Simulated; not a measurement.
# MgRh (Pm-3m): heat capacity C_V against temperature, fitted and tested on a withheld row

System: MgRh (Pm-3m), 1 Mg and 1 Rh in the cell. Cell as run: a = 3.082, b = 3.082, c = 3.082 Å, angles 90.0, 90.0, 90.0°, 2 atoms. From the study “MgRh (Pm-3m): phonons and vibrational spectra”.

Method: DFT PBEsol, scalar-relativistic, plane waves, PAW. Settings shared by all rows: cutoff 420 eV, 12×12×12 k-mesh, 4×4×4 q-mesh, Methfessel-Paxton occupations, smearing width 0.15 eV. The program's warnings: eigensolver not converged. The phonon runs are without spin polarisation, although the cell has an odd electron count. A phonon run warned that its eigensolver left some bands unconverged in a pass. These are harmonic frequencies at zero temperature: anharmonic shifts, linewidths and thermal expansion are left out.

Harmonic thermodynamic functions per atom, from the density of states. Interpolated from a 4×4×4 q mesh.

The table, with one value held back:

```
temperature (K)  heat capacity C_V (J/mol-atom/K)
              0                              0.00
             50                              5.82
            100                             13.25
            200                             20.39
            300                             22.70
            400                             23.63
            500                             24.08
            600                                 ?
            700                             24.50
            800                             24.60
            900                             24.67
           1000                             24.72
```

Fit the rows given and predict the heat capacity C_V at temperature = 600 K.

**Law.** At high temperature the harmonic heat capacity approaches 3R as C_V = 3R (1 − Θ²/20T² + b/T⁴), a parabola in 1/T², with Θ the second-moment Debye temperature. Only rows above 0.85 × 3R are used. In symbols, C_V = c0 + c1 w + c2 w², w = 10⁴/T², with heat capacity C_V in J/mol-atom/K.

**Fit.** Least squares on 7 rows gives c0 = 24.9404, c1 = -22.0919 and c2 = 17.3816.

```
temperature (K)         w  computed     fit  computed − fit
            300   0.11111     22.70  22.700           0.000
            400    0.0625     23.63  23.628           0.002
            500      0.04     24.08  24.085          -0.005
            700  0.020408     24.50  24.497           0.003
            800  0.015625     24.60  24.599           0.001
            900  0.012346     24.67  24.670           0.000
           1000      0.01     24.72  24.721          -0.001
```

The intercept, 24.94, stands against 3R = 24.94 J/(mol K). From the linear term, Θ = √(−20 × 10⁴ c1 / c0) = 421 K.

**Prediction.** At temperature = 600 K, w = 0.027778, so the law predicts 24.340 J/mol-atom/K. The computed value is 24.34 J/mol-atom/K, within one unit of its last digit of the prediction. The row lies between fitted rows, so this is an interpolation. The miss is of the size of the rounding of the printed values.

Measured cost: 4.6 min on 4 threads of Intel Xeon Platinum 8488C (Sapphire Rapids), shared host (DFPT phonons, PBEsol, MgRh, 2 atoms, k-mesh 12×12×12, cutoff 420 eV, q-mesh 4×4×4).

[Logs are printed without paths, hosts, clocks, repeated set-up lines and the standing remarks that a program may print on its own settings, such as how far it seeks lower states.]

[Hosts, paths, dates, database ids (printed as entryN), source tags and the programs' standing remarks are cut or masked in the printed files.]
